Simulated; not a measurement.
# S_Cd (−2) in a 54-atom cell of CdS (F-43m), part 2 of 2

How does the lattice of CdS (F-43m) respond to S_Cd at charge −2, and which states lie at the filling edge? The model is a cell of 54 host atoms with 1 Cd taken out and 1 S put in.

Plane-wave PAW DFT, r2SCAN; relaxation and single points of a defect supercell at fixed charge in a uniform background.

So far: Set-up; Relaxing the atoms, r2SCAN.

### 2. Relaxing the atoms, r2SCAN (continued)

Level of this step: plane-wave PAW DFT, r2SCAN; relaxation of all atoms of a defect supercell at fixed charge in a uniform background; PAW set soft_1.

Relaxation path:

```
step  energy less that of the first step (eV)  largest force component (eV/Å)
   1                                   0.0000                          0.9116
   2                                  -0.8765                          0.2391
   3                                  -0.9619                          0.1035
   4                                  -1.0140                          0.3406
   5                                  -1.1663                          0.6007
   6                                  -1.4133                          0.5109
   7                                  -1.5934                          0.3513
   8                                  -1.7205                          0.2171
   9                                  -1.7866                          0.0584
  10                                  -1.7889                          0.0420
  11                                  -1.7861                          0.1485
  12                                  -1.7963                          0.0240
  13                                  -1.8026                          0.0224
  14                                  -1.8123                          0.0812
  15                                  -1.8208                          0.1928
  16                                  -1.8411                          0.0943
  17                                  -1.8470                          0.0354
  18                                  -1.8477                          0.0229
  19                                  -1.8484                          0.0045
```

Relaxation step 11 was tried and not accepted.

The atoms that moved most (Å, from the sites as typed, ahead of the random displacement, the mean shift of all atoms taken out):

```
atom      dx      dy      dz  length
 S47   0.229   0.837   0.839   1.207
 S40  -0.761   0.611   0.611   1.152
Cd11   0.152  -0.255  -0.255   0.392
 S22   0.142   0.120   0.120   0.221
Cd41   0.105  -0.134   0.039   0.175
Cd45   0.105   0.038  -0.134   0.174
Cd27   0.048  -0.011  -0.154   0.161
Cd23   0.047  -0.153  -0.011   0.160
```

The largest force component ends at 0.0045 eV/Å, within the tolerance of 0.02 eV/Å. The energy fell by 1.85 eV, counted from the randomly displaced start.

Neighbours of S47 at the end:

```
atom  distance (Å)
Cd11         2.612
 S28         2.718
 S24         2.720
 S40         3.024
 S22         3.463
Cd53         3.556
Cd43         3.558
 S46         3.884
 S42         3.885
```

### 3. Levels and charges at this geometry

Defect states can disperse in a cell of this size, so the energy is taken again at a 2×2×2 shifted mesh, on the relaxed structure. This run also reports how far each state near the gap is spread, and the spin density at the nuclei.

The sampling is now a 2×2×2 shifted mesh.

Contents of qm2_M2.point/input.yaml:

```yaml
crystal:
  checkpoint: "../qm2_M2.relax.run"
  host: checkpoint
total_charge: -2
basis:
  ecutwfc: 500
  xc_grid: 2
hamiltonian:
  xc: r2scan
  pseudopotentials: { kind: paw, paw: { folder: soft_1 } }
kpoints:
  mp_grid: { grid: [2, 2, 2], shift: [0.5, 0.5, 0.5] }
magnetization:
  spin_polarized: true
  initial_magnetization: 2
  spin_locking: { lock_magnetization: hard }
scf:
  occupations: { method: fermi_dirac, width: 0.01 }
  max_iter: 100
output:
  forces: true
  eigenvalues: true
  charged_corrections:
    epsilon: 6.49
    static_epsilon: 10.34
    defect_position: [0.666667, 0.333333, 0.666667]
  eigenstates: { localisation: true }
  populations: true
  efg: {}
checkpoint:
  read: "../qm2_M2.relax.run"
  write: "../qm2_M2.point.run"
  compress: false
  write_wavefunctions: false
  write_every: 100000
```

The run is started by

```bash
dft run input.yaml --threads 5 --pin off --max-ram 37683MiB --backend cuda --events-out ev --progress --plain --runs-dir out
```

Numbers of over 12 decimals in the logs are rounded to 6 here.

Output:

```text
[...]
crystal.checkpoint: the structure is that of <dir>, a `relax` run, at its step 19: its result, under r2scan at a charge of -2 e; 54 atoms read, 0 with a starting moment; crystal.structure_sha256 for this input is
Cd: output.efg is read without spin–orbit coupling, which moves field gradients at and beside such atoms by some per cent and up to a factor of two; PAW files take it under magnetization.noncollinear and magnetization.spin_orbit
[...]
concurrent solve slots: 4 of 5 are kept, ahead of what memory takes: no pass of the eigensolver takes more rounds on 4
[...]
GPU FFT provider: cuFFT
GPU libraries: cuBLAS 13.8.2, cuFFT 12.4.0, cuSOLVER 12.3.4
Crystal: 54 atoms, lattice volume = 1371.338 Å³
Basis set: ecut = 500 eV, 34717 PW (Γ), exchange–correlation on 192×192×192 points (8 copies of the dense FFT grid, shifted against one another)
Bands: 416, of which v1, the nominal top of the filled ones, is band 345 counted from 1 (344 counted from 0)
Symmetry: 1 space group operations
[...]
k-points: 4 of 8 (time reversal used)
[...]
Stability of the state it starts from, as read at its close in the collinear treatment: not read, because the mixer in use, unlike msr1, does not test its closes by its own steps (another_mixer); its run was given moments
Starting moments: Σ|m| = 2 μB on 54 of 54 sites; this step starts from the density that it was given
[...]
GPU buffer pool allocated for 884736 grid points (all kernels)
[...]
SCF iter  11: F=-240360.751657 eV  HF=-240360.751657 eV  |F-HF|=1.75e-8  |Δ(HF+E_count)|=   1.31e-7  Δρ=7.69e-7 (↑7.27e-7 ↓7.69e-7)  dr2=2.33e-8  dr2_τ=3.52e-10  dr2_m=5.05e-10  M=2.000 μB ∫|m|=2.169 μB  ethr=7.30e-12  ⟨swp⟩=4.5  Hψ=9935  notcnv=0
SCF 1 converged in 11 iterations: F = -240360.751657 eV  dr2 = 2.33e-8
[...]
this state was not tested for a lower state beside it, because the mixer in use, unlike msr1, does not test its closes by its own steps (another_mixer; see scf.mixing.algorithm and scf.lower_state_search)
SCF converged after 11 iterations
Magnetization: 2.0000 μB (346.0000 up, 344.0000 down)
Absolute magnetization: 2.1716 μB (∫|ρ↑−ρ↓|, with the PAW one-centre terms)
[...]
Per-site moments (μB) at R_I (Å): [(-7.668324215496907e-5, 1.044178), (0.018928, 1.036800), (3.67780125486549e-5, 1.051158), [... 51 left out ...]
Free energy (F): -240360.751657 eV
[...]
Internal energy: -240360.751657 eV  (E = F + TS)
E sigma→0 (E₀):  -240360.751657 eV
Fermi energy:    7.902049 (↑ 7.906251, ↓ 7.577703) eV
[...]
--- Forces (eV/Å), atoms counted from 1 ---
  atom   1  Cd     0.01742625     0.01935844     0.02241898
  atom   2  S     -0.02364020    -0.01917675     0.00454062
  [... 8 atoms left out ...]
  atom  11  Cd    -0.00096310     0.01434783     0.01325684
  [... 10 atoms left out ...]
  atom  22  S     -0.04714690    -0.04530021    -0.04507619
  [... 1 atom left out ...]
  atom  24  S      0.02188351    -0.01252850    -0.08250055
  atom  25  Cd     0.02044012     0.00858149     0.03056071
  [... 2 atoms left out ...]
  atom  28  S      0.02234808    -0.08452380    -0.01111904
  [... 6 atoms left out ...]
  atom  35  Cd     0.02027325     0.03087138     0.00882078
  [... 4 atoms left out ...]
  atom  40  S      0.01905426    -0.01515401    -0.01490339
  atom  41  Cd     0.02566322     0.03049497     0.02942797
  [... 3 atoms left out ...]
  atom  45  Cd     0.02648535     0.03026187     0.03066837
  [... 1 atom left out ...]
  atom  47  S     -0.06692105     0.03593046     0.03219256
  [... 7 atoms left out ...]
  max |Σ_I F_I| component: 2.91e-3 eV/Å
--- PAW observables at the nuclei: V_zz in 10²¹ V/m², potentials from the cell's mean, atoms counted from 1 ---
  [... 20 lines on atoms farther from the defect left out ...]
  atom  11  Cd V_zz =    -4.159189   η = 0.3723   by run symmetry: allowed
            electrostatic potential = -7704.291122 V   contact ρ = 1092704.445551 e/Å³   contact ρ_s (e/Å³): all electrons -1.533073, valence -1.479633
  [... 20 lines on atoms farther from the defect left out ...]
  atom  22  S  V_zz =    -5.239830   η = 0.1407   by run symmetry: allowed
[...]
atom  24  S  V_zz =    -3.780904   η = 0.5829   by run symmetry: allowed
[...]
atom  25  Cd V_zz =    -3.527870   η = 0.8378   by run symmetry: allowed
[...]
atom  28  S  V_zz =    -3.783985   η = 0.5844   by run symmetry: allowed
[...]
atom  35  Cd V_zz =    -3.513352   η = 0.8371   by run symmetry: allowed
[...]
atom  40  S  V_zz =    -6.337599   η = 0.3768   by run symmetry: allowed
[...]
atom  41  Cd V_zz =    -7.439213   η = 0.4192   by run symmetry: allowed
[...]
atom  45  Cd V_zz =    -7.430480   η = 0.4215   by run symmetry: allowed
[...]
atom  47  S  V_zz =   -17.675723   η = 0.1041   by run symmetry: allowed
[...]
--- Charged-cell corrections in eV (Makov–Payne, q = -2.000 e, ε = 6.490 of the electrons, 10.340 with the ions) ---
[...]
E_corr1          = +1.153618  (monopole, q²α_M/2εL)
  F Makov-Payne    = n/a  (the rows are of the electrons' constant alone; dft place-levels tells what screens the charge)
[...]
--- Band table (eV; the first three rows and the last of 8) ---
[...]
[... further k-points left out ...]
--- Löwdin populations: 54 sites ---
  site symbol       q [e]    m [muB]
     0     Cd     18.7135    -0.0001
     1      S      7.1163     0.0182
  [... 8 atoms left out ...]
    10     Cd     18.7013    -0.0064
  [... 10 atoms left out ...]
    21      S      7.0403     0.0018
  [... 1 atom left out ...]
    23      S      6.9485     0.2209
    24     Cd     18.7140     0.0100
  [... 2 atoms left out ...]
    27      S      6.9482     0.2213
  [... 6 atoms left out ...]
    34     Cd     18.7139     0.0100
  [... 4 atoms left out ...]
    39      S      7.0414     0.2051
    40     Cd     18.7241     0.0000
  [... 3 atoms left out ...]
    44     Cd     18.7241     0.0000
  [... 1 atom left out ...]
    46      S      6.4292     1.2341
  [... 7 atoms left out ...]
  spilling = 0.007388 (of n_electrons = 690.000000)
```

Run time: 28 s. Hardware: 1 × NVIDIA H100 80GB HBM3 with 5 threads of AMD EPYC 7R13 (Zen 3), shared host; peak memory 3.9 GiB.

Under r2SCAN at a 2×2×2 shifted mesh the largest force component on this structure is 0.08 eV/Å.

From eigenstates.tsv, first k-point; energies on the run's zero. The participation number counts the atoms that a state is spread over, of 54; bands count from 0.

```
spin  band  energy (eV)  occupation  participation  largest share on  share
down   338        5.884        1.00           20.7               S40   0.13
down   339        5.905        1.00           13.7               S40   0.15
down   340        6.084        1.00           31.5                S4   0.08
down   341        6.139        1.00           23.4               S40   0.13
down   342        6.196        1.00            6.2               S40   0.36
down   343        6.911        1.00            3.8               S47   0.49
down   344        8.207        0.00           51.5               Cd3   0.03
down   345        8.580        0.00            3.4               S47   0.51
down   346        8.785        0.00            4.4               S47   0.43
down   347        9.370        0.00           48.2              Cd49   0.03
down   348        9.663        0.00           40.4              Cd13   0.07
  up   340        5.951        1.00           10.0               S22   0.20
  up   341        6.064        1.00           31.1               S22   0.08
  up   342        6.076        1.00           28.7               S40   0.10
  up   343        6.602        1.00            5.2               S47   0.39
  up   344        7.194        1.00            4.1               S47   0.41
  up   345        7.539        1.00            4.7               S47   0.36
  up   346        8.210        0.00           51.4               Cd3   0.03
  up   347        9.359        0.00           48.3              Cd49   0.03
  up   348        9.655        0.00           41.1              Cd13   0.07
  up   349        9.715        0.00           34.7              Cd49   0.07
  up   350        9.721        0.00           36.2               Cd1   0.05
```

Under r2SCAN at the first k-point of a 2×2×2 shifted mesh, the highest filled state is spin up, spread over 5 of 54 atoms, and the lowest empty one, 0.67 eV above it, is spin down, spread over 51 of 54 atoms.

Valence electrons by atom (Löwdin), nearest atoms first, with the excess over far atoms of the same element, which can also hold differences between inequivalent host sites (the log counts sites from 0):

```
atom  distance from the centre (Å)  electrons  excess
 S47                          1.20      6.429  -0.695
 S22                          2.33      7.040  -0.084
 S24                          2.58      6.948  -0.176
 S28                          2.58      6.948  -0.176
 S40                          3.69      7.041  -0.083
Cd11                          3.79     18.701  -0.014
Cd25                          4.03     18.714  -0.001
Cd35                          4.03     18.714  -0.001
```

The largest moments in the atoms' spheres: S47 0.91, S28 0.17, S24 0.17, S40 0.16, S16 0.02, S2 0.02 μB.

Contact couplings A = (2/3) μ0 ge μB gN μN ρs / (2S h), for each element's most abundant magnetic isotope:

```
atom  isotope  distance from the centre (Å)  contact spin density (e/Å³)  A (MHz)
Cd11    111Cd                          3.79                        -1.53    108.1
Cd35    111Cd                          4.03                         1.05    -74.4
Cd25    111Cd                          4.03                         1.05    -74.1
 S28      33S                          2.58                         2.73     69.4
 S24      33S                          2.58                         2.72     69.2
Cd51    111Cd                          4.16                        0.639    -45.1
Cd37    111Cd                          4.16                        0.639    -45.0
 S47      33S                          1.20                         1.55     39.4
Cd53    111Cd                          4.16                       -0.286     20.2
Cd43    111Cd                          4.16                       -0.285     20.1
```

From the caveats of place-levels on the r2SCAN run of this state at a 2×2×2 shifted mesh, each cut to its opening words:

- charge −2 (2 μB): it parts from the run that its charge is read beside by 2 carriers, of which the mean alone is read, by the spins about the atoms: that is narrow, but one of [...]
- charge −2 (2 μB): its alignment with the host at atomic sites is doubtful: the mean over the far sites moves by +0.1963 eV from their farther parts to their nearer, more than [...]
- charge −2 (2 μB): flagged: stability check not made

### 4. Outcome

```
charge                                                                 : −2
total moment                                                           : 2.00 μB, locked in the input
energy over the lowest state of this charge, uncorrected               : 1.42 eV
energy gained in the first finished relaxation of this state as set up : 1.85 eV, from the randomly displaced start
largest displacement from the ideal sites                              : 1.21 Å
neighbours of S47                                                      : Cd 2.61, S 2.72, S 2.72, S 3.02, S 3.46, Cd 3.56, Cd 3.56 Å
move of S47 off its site                                               : 1.21 Å
highest filled state at the first k-point                              : spin up, spread over 5 of 54 atoms
lowest empty state at the first k-point                                : 0.67 eV above it, spin down, spread over 51 of 54 atoms
largest moment in an atom's sphere                                     : 0.91 μB on S47
largest contact hyperfine coupling                                     : 108 MHz (111Cd, Cd11)
```

At charge −2 the cell relaxes by 1.85 eV from its start (a figure that depends in part on that start) in its first finished relaxation; after the last one (r2SCAN) atoms stand up to 1.21 Å from the ideal sites; at the first k-point the highest filled state is spread over 5 of 54 atoms and the lowest empty one lies 0.67 eV above it. place-levels (r2SCAN) holds charge −2 at 0 μB (lowest) and 2 μB (1.37 eV over the lowest), and puts (−1/−2) at 1.57 eV above the valence top, with a gap of 1.54 eV. Another run of this charge, with another spin or start, lies 1.42 eV lower under r2SCAN at a 2×2×2 shifted mesh, so this is not the ground state. The energy fell by 1.848 eV from the randomly displaced start; against the sites as typed, S47 ends farthest off, by 1.21 Å, once the mean shift is taken out. S47 ends 1.20 Å from where it was put, so the defect's name tells the start alone. Keep in mind: r2SCAN makes the gap too small and tends to spread out bound carriers; spin–orbit coupling, which can matter with heavy atoms, is left out.

[Logs are printed without paths, hosts, clocks, repeated set-up lines and the standing remarks that a program may print on its own settings, such as how far it seeks lower states.]

[Hosts, paths, dates, database ids (printed as entryN), source tags and the programs' standing remarks are cut or masked in the printed files.]

[A defect's name tells the site on which it was built; relaxed atoms can leave that site.]

[For some hosts the program warned that the k-mesh of the response run may be too coarse for force constants and the static dielectric constant; such warnings are not shown here.]
